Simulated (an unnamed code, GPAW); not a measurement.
# Optical response of a layer of TiI2 (model structure)

Aim: how much light one layer of TiI2 (model structure) absorbs, and at which energies. The cell was made here by substitution or stacking, whether or not such a phase is known. The cell is first relaxed with the unnamed code.

Calculated with GPAW 26.7.0; DFT, PBE, plane-wave PAW (GPAW data sets), scalar-relativistic, RPA, optical limit.

Most raw output is cut from this account.

**1. The starting structure**

The cell holds 3 atoms: 2 I and 1 Ti. Its edges and angles: a = 3.939 Å, b = 3.939 Å, c = 30.847 Å, α = 90.0°, β = 90.0°, γ = 120.0°. All Br replaced by I in a single layer of TiBr2. Vacuum lies along c. The height across the vacuum is the one that the program set for its solve, not the one typed.

**2. Relaxation**

Spectra hang on bond lengths, so the cell is first brought to its minimum.

This step: DFT, PBE, plane-wave PAW, default files, scalar-relativistic, relaxation (unnamed code).

Input file input.yaml:

```yaml
crystal:
  lattice:
    - [3.9392795002, 0.0, 0.0]
    - [-1.9696397501, 3.4115161198, 0.0]
    - [0.0, 0.0, 19.246]
  atoms:
    - { symbol: I, position: [0.0, 0.0, 0.59153936] }
    - { symbol: I, position: [0.6666666667, 0.3333333333, 0.40846064] }
    - { symbol: Ti, position: [0.3333333333, 0.6666666667, 0.5] }
  periodic: [true, true, false]
kpoints:
  mp_grid: { grid: [7, 7, 1] }
scf:
  occupations: { method: fermi_dirac, width: 0.05 }
hamiltonian:
  xc: pbe
output:
  forces: true
  stress: true
relax:
  f_tol: 0.02
  max_steps: 50
  cell: {}
```

Run with:

```console
$ dft run input.yaml --threads 1 --pin off --max-ram 4096MiB --backend cpu --events-out ev --progress --plain --runs-dir out
```

The job ended after 26 s (1 thread of Arm Neoverse V2, shared host; peak memory 0.57 GiB).

With the open boundary the program solves in a cell lengthened to 30.8 Å along the normal; volumes below are of that cell.

The steps of the relaxation:

| step | energy less that of the first step (eV) | largest force component (eV/Å) | volume (Å³) |
| --- | --- | --- | --- |
| 1 | 0.0000 | 0.2176 | 414.55 |
| 2 | -0.0186 | 0.1532 | 405.67 |
| 3 | -0.0278 | 0.0303 | 398.82 |
| 4 | -0.0289 | 0.0001 | 395.48 |
| 5* | -0.0284 | 0.0002 | 395.48 |

Relaxation steps marked * repeat the geometry before them on a plane-wave basis chosen anew for their cell, so energy and pressure can jump there.

The run keeps the 12 symmetry operations that it works with, so distortions that break them were not tested.

| cell as run | before | after | change |
| --- | --- | --- | --- |
| a (Å) | 3.939 | 3.848 | -2.3 % |
| b (Å) | 3.939 | 3.848 | -2.3 % |

Final coordinates:

```xyz
3
Lattice="3.8476 0.0000 0.0000 -1.9238 3.3321 0.0000 0.0000 0.0000 30.8471" Properties=species:S:1:pos:R:3
I     0.0000    0.0000   11.3876
I     1.9238    1.1107    7.8584
Ti    0.0000    2.2214    9.6230
```

The relaxation ends with a largest force component of 2.3e-4 eV/Å.

**3. Ground state**

First the ground state: is it a metal or has it a gap?

This step: DFT, PBE, plane-wave PAW (GPAW data sets), scalar-relativistic, ground state (GPAW 26.7.0).

The cell differs from the one that the last finished run ended in (c 30.847 → 19.246 Å).

Input file gs.py:

```python
from ase import Atoms
from ase.dft.bandgap import bandgap
from gpaw import GPAW, PW, FermiDirac

atoms = Atoms(['I', 'I', 'Ti'],
              cell=[[3.847581470991, 0.000000000000, 0.000000000000],
                    [-1.923790735495, 3.332103297008, 0.000000000000],
                    [0.000000000000, 0.000000000000, 19.246000000000]],
              scaled_positions=[[0.000000000000, 0.000000000000, 0.591687573400],
                                [0.666666666667, 0.333333333333, 0.408312426600],
                                [0.333333333333, 0.666666666667, 0.500000000000]],
              pbc=[True, True, False])
atoms.calc = GPAW(mode=PW(450), xc='PBE', kpts={'size': (7, 7, 1), 'gamma': True},
                  occupations=FermiDirac(0.05), maxiter=150, txt='gs.txt')
print('energy (eV)', atoms.get_potential_energy())
print('Fermi level (eV)', atoms.calc.get_fermi_level())
print('valence electrons', atoms.calc.get_number_of_electrons())
print('gap (eV)', bandgap(atoms.calc, output=None)[0])
print('direct gap (eV)', bandgap(atoms.calc, direct=True, output=None)[0])
atoms.calc.write('gs.gpw')
```

Run with:

```console
$ OMP_NUM_THREADS=1 python gs.py
```

Read-outs, printed or worked out from the files:

```
energy       : -11.44 eV
Fermi energy : 0.2397 eV
electrons    : 26
```

There are states at the Fermi level within the smearing, so the occupations stay smeared and the carriers get a Drude term.

**4. Bands for the response**

At the fixed density, many empty bands are solved on the mesh of the response, since the spectrum sums over them.

This step: DFT, PBE, plane-wave PAW (GPAW data sets), scalar-relativistic, bands at fixed density (GPAW 26.7.0).

Input file nscf.py:

```python
from ase.dft.bandgap import bandgap
from gpaw import GPAW, FermiDirac

calc = GPAW('gs.gpw').fixed_density(kpts={'size': (24, 24, 1), 'gamma': True}, nbands=59, convergence={'bands': 53},
                                    occupations=FermiDirac(0.05), txt='nscf.txt')
print('gap (eV)', bandgap(calc, output=None)[0])
print('direct gap (eV)', bandgap(calc, direct=True, output=None)[0])
print('top band over the Fermi level (eV)', min(calc.get_eigenvalues(kpt=k)[52] for k in range(len(calc.get_ibz_k_points()))) - calc.get_fermi_level())
calc.write('full.gpw', mode='all')
```

Run with:

```console
$ OMP_NUM_THREADS=1 python nscf.py
```

**5. Dielectric function, RPA**

Local fields let the induced charge screen the field inside the cell, which as a rule lowers ε, most along directions where the density is uneven.

This step: DFT, PBE, plane-wave PAW (GPAW data sets), scalar-relativistic, RPA, optical limit (GPAW 26.7.0).

Input file df.py:

```python
from gpaw.response.df import DielectricFunction

df = DielectricFunction('full.gpw', frequencies={'type': 'nonlinear', 'domega0': 0.03, 'omega2': 8},
                        ecut=30,
                        eta=0.1,
                        nbands=53,
                        truncation='2D',
                        rate=0.03,
                        txt='df.txt')
for direction in ['x', 'z']:
    df.get_polarizability(xc='RPA', direction=direction, filename=f'df_{direction}.csv')
```

Run with:

```console
$ OMP_NUM_THREADS=1 python df.py
```

Read-outs, printed or worked out from the files:

| Property | Result |
| --- | --- |
| strongest absorbance peak | 7.291 eV |
| peak absorbance | 13.35 % |

The absorbance of the free sheet, E ∥ x has structure finer than the step of the table below, so its rows give means over 0.5 eV, whole bins alone (the curve runs from 0.305 to 15.2 eV). Peaks (eV: height): 4.79: 11.2, 7.27: 13.3, 7.97: 13.1, 9.35: 11.6, 10.88: 10.7.

Table of absorbance of the free sheet, E ∥ x by photon energy; means over each step:

| photon energy (eV) | absorbance of the free sheet, E ∥ x (%) |
| --- | --- |
| 1.0 | 1.25 |
| 1.5 | 1.04 |
| 2.0 | 0.764 |
| 2.5 | 0.805 |
| 3.0 | 0.824 |
| 3.5 | 2.43 |
| 4.0 | 5.14 |
| 4.5 | 9.02 |
| 5.0 | 9.92 |
| 5.5 | 8.23 |
| 6.0 | 7.56 |
| 6.5 | 9.04 |
| 7.0 | 11.8 |
| 7.5 | 12.3 |
| 8.0 | 12.3 |
| 8.5 | 10.2 |
| 9.0 | 9.84 |
| 9.5 | 10.7 |
| 10.0 | 9.25 |
| 10.5 | 9.55 |
| 11.0 | 9.78 |
| 11.5 | 8.53 |
| 12.0 | 7.75 |
| 12.5 | 6.90 |
| 13.0 | 6.52 |
| 13.5 | 5.33 |
| 14.0 | 4.68 |
| 14.5 | 4.26 |

Table of Im polarisability per area by photon energy; read off at these points:

| photon energy (eV) | E ∥ x (Å) | E ∥ z (Å) |
| --- | --- | --- |
| 0.50 | 10.8 | 8.9e-4 |
| 1.00 | 1.84 | 0.00188 |
| 1.50 | 1.10 | 0.00334 |
| 2.00 | 0.587 | 0.00208 |
| 2.50 | 0.546 | 0.00243 |
| 3.00 | 0.419 | 0.00741 |
| 3.50 | 1.07 | 0.0401 |
| 4.00 | 2.19 | 0.0381 |
| 4.50 | 3.70 | 0.0231 |
| 4.75 | 4.18 | 0.0173 |
| 5.00 | 3.36 | 0.0184 |
| 5.50 | 2.68 | 0.0224 |
| 6.00 | 1.97 | 0.0379 |
| 6.28 | 2.72 | 0.0383 |
| 6.50 | 2.28 | 0.0520 |
| 7.00 | 3.22 | 0.0814 |
| 7.27 | 3.34 | 0.0780 |
| 7.50 | 2.74 | 0.0642 |
| 8.00 | 2.99 | 0.0788 |
| 8.50 | 2.15 | 0.112 |
| 9.00 | 1.86 | 0.122 |
| 9.35 | 2.21 | 0.191 |
| 9.50 | 1.98 | 0.220 |
| 10.00 | 1.57 | 0.195 |
| 10.50 | 1.58 | 0.174 |
| 11.00 | 1.63 | 0.166 |
| 11.50 | 1.27 | 0.181 |
| 12.00 | 1.10 | 0.184 |
| 12.50 | 0.920 | 0.224 |
| 13.00 | 0.864 | 0.305 |
| 13.50 | 0.656 | 0.322 |
| 14.00 | 0.550 | 0.322 |
| 14.40 | 0.485 | 0.389 |
| 14.50 | 0.481 | 0.376 |
| 15.00 | 0.485 | 0.357 |

Re polarisability per area against photon energy:

| photon energy (eV) | E ∥ x (Å) | E ∥ z (Å) |
| --- | --- | --- |
| 0.5 | -32.3 | 0.433 |
| 1.0 | -6.35 | 0.435 |
| 1.5 | -2.02 | 0.437 |
| 2.0 | 0.0261 | 0.441 |
| 2.5 | 1.05 | 0.450 |
| 3.0 | 1.88 | 0.467 |
| 3.5 | 3.12 | 0.460 |
| 4.0 | 2.92 | 0.454 |
| 4.5 | 3.04 | 0.449 |
| 5.0 | 0.706 | 0.469 |
| 5.5 | 0.316 | 0.486 |
| 6.0 | 0.928 | 0.497 |
| 6.5 | 0.785 | 0.521 |
| 7.0 | 0.932 | 0.515 |
| 7.5 | -0.0189 | 0.518 |
| 8.0 | -0.447 | 0.540 |
| 8.5 | -0.759 | 0.562 |
| 9.0 | -0.487 | 0.600 |
| 9.5 | -0.847 | 0.573 |
| 10.0 | -0.623 | 0.534 |
| 10.5 | -0.715 | 0.530 |
| 11.0 | -1.02 | 0.547 |
| 11.5 | -0.854 | 0.572 |
| 12.0 | -0.977 | 0.603 |
| 12.5 | -0.895 | 0.672 |
| 13.0 | -0.969 | 0.683 |
| 13.5 | -0.864 | 0.600 |
| 14.0 | -0.836 | 0.639 |
| 14.5 | -0.683 | 0.609 |
| 15.0 | -0.617 | 0.661 |

**6. Results**

| Quantity | Value |
| --- | --- |
| strongest absorbance peak | 7.29 eV |
| peak absorbance | 13.3 % |

**Reading.** At this level (PBE, RPA) the TiI2 sheet is metallic or nearly so and absorbs 0.8 % of green light at normal incidence. In the base run the highest peak of the absorbance, the carriers’ rise at the lowest energies apart, is 13.3 % of normally incident light, at 7.29 eV (E ∥ x, up to 15 eV). The carriers' damping of 0.03 eV is typed, not computed; it shapes the response at the lowest energies. The run has no spin polarisation; magnetic order or correlation, untested here, could change the spectrum. Spin-orbit coupling is left out although heavy atoms are present. The sum runs over mesh points, so small or evenly spaced maxima can still be ripples of the mesh. The curves end at 15 eV, about where the summed bands run out. GPAW gives the polarisability directly, with the Coulomb interaction cut off across the sheet. In this version of GPAW the matrix elements of the optical limit are incomplete, which can lower ε − 1 by up to a tenth where first-row anions or d states rule, and shift it by more in d metals. GPAW's carrier term has the form −ωp²/(ω + i·rate)², which damps like twice the rate and fails at low energy, so the curves leave the lowest energies out.

[Machine, clock and banner lines and Python warnings are left out of the logs.]

[Logs are printed without paths, hosts, clocks, repeated set-up lines and the standing remarks that a program may print on its own settings, such as how far it seeks lower states.]

[Hosts, paths, dates, database ids (printed as entryN), source tags and the programs' standing remarks are cut or masked in the printed files.]
